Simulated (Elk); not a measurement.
# Fe2As: moments or none, part 2 of 2

Aim: find out whether Fe2As carries moments when they start parallel, and what they gain.

Elk 11.2.3 (patched build); PBE; all-electron APW+lo, Dirac cores, scalar-relativistic bands.

So far. Step 2 (Start 1: ferro ++++): After 48 cycles the largest moment stands at 2.33 μB.

The database entry behind the starting cell is an old determination (1935), so it need not match the best structure at ambient conditions.

### Step 3. Order 2, typed as no spin polarisation

This run holds no moments, which gives a state to set the others against.

Input file elk.in:

```
tasks
  0

xctype
  20

rgkmax
  7.0

nempty
  8

swidth
  0.003675

epsengy
  1e-05

maxscl
  100

lmaxi
  3

sppath
  './'

avec
  6.85403665402 0.00000000000 0.00000000000
  0.00000000000 6.85403665402 0.00000000000
  0.00000000000 0.00000000000 11.28733414239

atoms
  2
  'Fe.in'
  4
  0.0000000000 0.0000000000 0.0000000000   0.000000 0.000000 0.000000
  0.5000000000 0.5000000000 0.0000000000   0.000000 0.000000 0.000000
  0.0000000000 0.5000000000 0.3300000000   0.000000 0.000000 0.000000
  0.5000000000 0.0000000000 0.6700000000   0.000000 0.000000 0.000000
  'As.in'
  2
  0.0000000000 0.5000000000 0.7350000000   0.000000 0.000000 0.000000
  0.5000000000 0.0000000000 0.2650000000   0.000000 0.000000 0.000000

ngridk
  12 12 8
```

Run with:

```bash
OMP_NUM_THREADS=4 elk
```

Numbers of over 12 decimals in the logs are rounded to 6 here.

The log of the run:

```text
Warning(gndstate): core states of species 2 leak from the muffin-tin :   0.3586790780E-03

--- INFO.OUT ---
┌─────────────────────────┐
│ Elk code version 11.2.3 │
└─────────────────────────┘

All units are atomic (Hartree, Bohr, etc.)

┌─────────────────────────────────────────────────┐
│ Ground-state run starting from atomic densities │
└─────────────────────────────────────────────────┘

Lattice vectors :
   6.854036654       0.000000000       0.000000000
   0.000000000       6.854036654       0.000000000
   0.000000000       0.000000000       11.28733414

Species : 1 (Fe)
 parameters loaded from : Fe.in
 name : iron
 nuclear charge    :   -26.00000000
 electronic charge :    26.00000000
 atomic mass :    101799.2075
 muffin-tin radius :    2.249389717
 number of radial points in muffin-tin :    993
 inner part over the whole radius :   0.9930483366E-02
 number on inner part of muffin-tin    :    699
 approximate nuclear radius :   0.7160107270E-04
 number of mesh points to nuclear radius :    333
 atomic positions (lattice), magnetic fields (Cartesian) :
  1 :   0.25000000 -0.25000000  0.50000000    0.00000000  0.00000000  0.00000000
  2 :  -0.25000000  0.25000000  0.50000000    0.00000000  0.00000000  0.00000000
  3 :   0.25000000  0.25000000 -0.17000000    0.00000000  0.00000000  0.00000000
  4 :  -0.25000000 -0.25000000  0.17000000    0.00000000  0.00000000  0.00000000

Species : 2 (As)
 parameters loaded from : As.in
 name : arsenic
 nuclear charge    :   -33.00000000
 electronic charge :    33.00000000
 atomic mass :    136573.7220
 muffin-tin radius :    2.249389717
 number of radial points in muffin-tin :    993
 inner part over the whole radius :   0.9893673554E-02
 number on inner part of muffin-tin    :    701
 approximate nuclear radius :   0.7712558785E-04
 number of mesh points to nuclear radius :    343
 atomic positions (lattice), magnetic fields (Cartesian) :
  1 :   0.25000000  0.25000000  0.23500000    0.00000000  0.00000000  0.00000000
  2 :  -0.25000000 -0.25000000 -0.23500000    0.00000000  0.00000000  0.00000000

Total number of atoms per unit cell :    6
Total muffin-tin volume :    286.0447465
 ratio of muffin-tin to unit cell volume :   0.5394482008

Spin treatment :
 spin-unpolarised

Number of Bravais lattice symmetries :   16
Number of crystal symmetries         :   16
Crystal has inversion symmetry
Real symmetric eigensolver will be used

k-point grid :     12    12     8
k-point offset :    0.000000000       0.000000000       0.000000000
k-point set is reduced with full crystal symmetry group
Total number of k-points :      140

Muffin-tin radius times maximum |G+k| :    7.000000000
 using average radius
Maximum |G+k| for APW functions       :    3.111955188
Maximum (1/2)|G+k|²                   :    4.842132547
Maximum |G| for potential and density :    12.00000000
Constant for pseudocharge density :    7
 order of it for each species :   14  14
 order of it for pair densities of each species (exact exchange by exxq0 0: 14) :   10  10
Radial integration step length :    1

G-vector grid sizes :     27    27    45
Number of G-vectors :    15435

Maximum angular momentum used for
 APW functions            :    8
 outer part of muffin-tin :    6
 inner part of muffin-tin :    3

Number of empty states         :     48
Total number of valence states :     96
Total number of core states    :     76

Third-order local-orbitals added for an l without core states : T
Total number of local-orbitals :    132

Exchange-correlation functional :     20     0     0
 Perdew-Burke-Ernzerhof, Phys. Rev. Lett. 77, 3865 (1996)
 gradient requirement :    1
 generalised gradient approximation (GGA)

Smearing type :    3
 Fermi-Dirac
Smearing width :   0.3675000000E-02
Effective electronic temperature (K) :    1160.473216

Mixing type :    3
 Broyden mixing, J. Phys. A: Math. Gen. 17, L317 (1984)

Kohn-Sham potential initialised from atomic data

┌──────────────────────────────┐
│ Self-consistent loop started │
└──────────────────────────────┘

┌─────────────────┐
│ Loop number : 1 │
└─────────────────┘

Energies :
 Fermi                       :     0.211704
 sum of occupied eigenvalues :     -5563.2666030473
 electron kinetic            :      9783.5005005259
 core electron kinetic       :      8859.7688294179
 Coulomb                     :     -19005.645168309
 Coulomb potential           :     -14811.540047646
 nuclear-nuclear             :     -1534.8068048302
 electron-nuclear            :     -20180.642661593
 Hartree                     :      2709.8042981142
 Madelung                    :     -11599.875144486
 xc potential                :     -535.22705592704
 exchange                    :     -383.66387447846
 correlation                 :     -8.157749
 electron entropic           :    -0.14661395198978E-01
 total energy                :     -9613.9809527009

Density of states at Fermi energy :    342.2326447
 (states/Hartree/unit cell)

Estimated indirect band gap :   0.6047432656E-04
 from k-point 60 to k-point 2
Estimated direct band gap   :   0.6965552639E-03
 at k-point 128

Charges :
 core                        :    76.00000000
 valence                     :    94.00000000
 interstitial                :    8.277915926
 muffin-tins (core leakage)
  species : 1 (Fe)
   atom 1                    :    25.74902112     ( -0.2220840951E-06)
   atom 2                    :    25.74902112     ( -0.2220840951E-06)
   atom 3                    :    24.18614492     ( -0.2220841466E-06)
   atom 4                    :    24.18614492     ( -0.2220841466E-06)
  species : 2 (As)
   atom 1                    :    30.92587599     (  0.3771763926E-03)
   atom 2                    :    30.92587599     (  0.3771763926E-03)
 total in muffin-tins        :    161.7220841
 total calculated charge     :    169.9986921
 total charge                :    170.0000000
 error                       :   0.1307895129E-02

[... earlier loops left out ...]

┌──────────────────┐
│ Loop number : 20 │
└──────────────────┘

Energies :
 Fermi                       :     0.346194
 sum of occupied eigenvalues :     -5544.6845496090
 electron kinetic            :      9783.5331506084
 core electron kinetic       :      8859.3654606603
 Coulomb                     :     -19005.341447076
 Coulomb potential           :     -14819.450695976
 nuclear-nuclear             :     -1534.8068048302
 electron-nuclear            :     -20171.902336024
 Hartree                     :      2701.3676937789
 Madelung                    :     -11595.616099088
 xc potential                :     -508.76700424182
 exchange                    :     -383.39155009375
 correlation                 :     -8.150423
 electron entropic           :    -0.15386555917200E-01
 total energy                :     -9613.3656564215

Density of states at Fermi energy :    363.0175644
 (states/Hartree/unit cell)

Estimated indirect band gap :   0.1461723496E-03
 from k-point 2 to k-point 108
Estimated direct band gap   :   0.8236772692E-03
 at k-point 70

Charges :
 core                        :    76.00000000
 valence                     :    94.00000000
 interstitial                :    8.398474491
 muffin-tins (core leakage)
  species : 1 (Fe)
   atom 1                    :    24.90616850     ( -0.2220837363E-06)
   atom 2                    :    24.90616850     ( -0.2220837363E-06)
   atom 3                    :    24.68446347     ( -0.2220839352E-06)
   atom 4                    :    24.68446347     ( -0.2220839352E-06)
  species : 2 (As)
   atom 1                    :    31.21013078     (  0.3586790780E-03)
   atom 2                    :    31.21013078     (  0.3586790780E-03)
 total in muffin-tins        :    161.6015255
 total calculated charge     :    169.9987381
 total charge                :    170.0000000
 error                       :   0.1261944997E-02

┌──────────────────────────────┐
│ Self-consistent loop stopped │
└──────────────────────────────┘

Warning : core states of species 2 leak from the muffin-tin :   0.3586790780E-03

Wrote STATE.OUT
```

Wall time 2.7 min (4 threads of Arm Neoverse V1, shared host); peak memory 0.28 GiB; 11 min of CPU time.

This step gave:

```yaml
density_of_states_at_the_fermi_level: 13.34 states/eV/cell
final_state: non-magnetic (no spin polarisation)
```

It lies 210 meV a seeded atom over the first start.

### Step 4. Ranking

These are free energies at a smearing of 0.1 eV, so its entropy term is in the differences. They are divided by the number of seeded atoms, so that cells of unlike size compare.

Orders:

```csv
start,final state,typed order kept,energy over the lowest (meV a seeded atom),largest sphere moment (μB),net moment (μB a primitive cell),DOS at the Fermi level (states/eV a primitive cell),mesh matched,CPU time (s)
ferro ++++,ferromagnetic,yes,0,2.334,6.623,6.638,yes,13691
no spin polarisation,non-magnetic,-,209.7,0,0,13.34,yes,653.2
```

### Step 5. Summary of results

| Item | Value |
| --- | --- |
| lower run | with moments |
| largest site moment | 2.33 μB |
| energy gained by spin polarisation | 210 meV a seeded atom |

**Reading.** The crystal holds moments, up to 2.33 μB, and gains 210 meV a seeded atom by them. No antiferromagnetic order was tried, so the session says nothing on how the moments order.

[Logs and program files are shortened in this print: banners, set-up blocks, solver, clock and traceback lines can be left out without a mark of their own.]

[Logs are printed without paths, hosts, clocks, repeated set-up lines and the standing remarks that a program may print on its own settings, such as how far it seeks lower states.]

[Hosts, paths, dates, database ids (printed as entryN), source tags and the programs' standing remarks are cut or masked in the printed files.]

[Where a cell is said to come from a database of computed structures, the database is the Materials Project.]
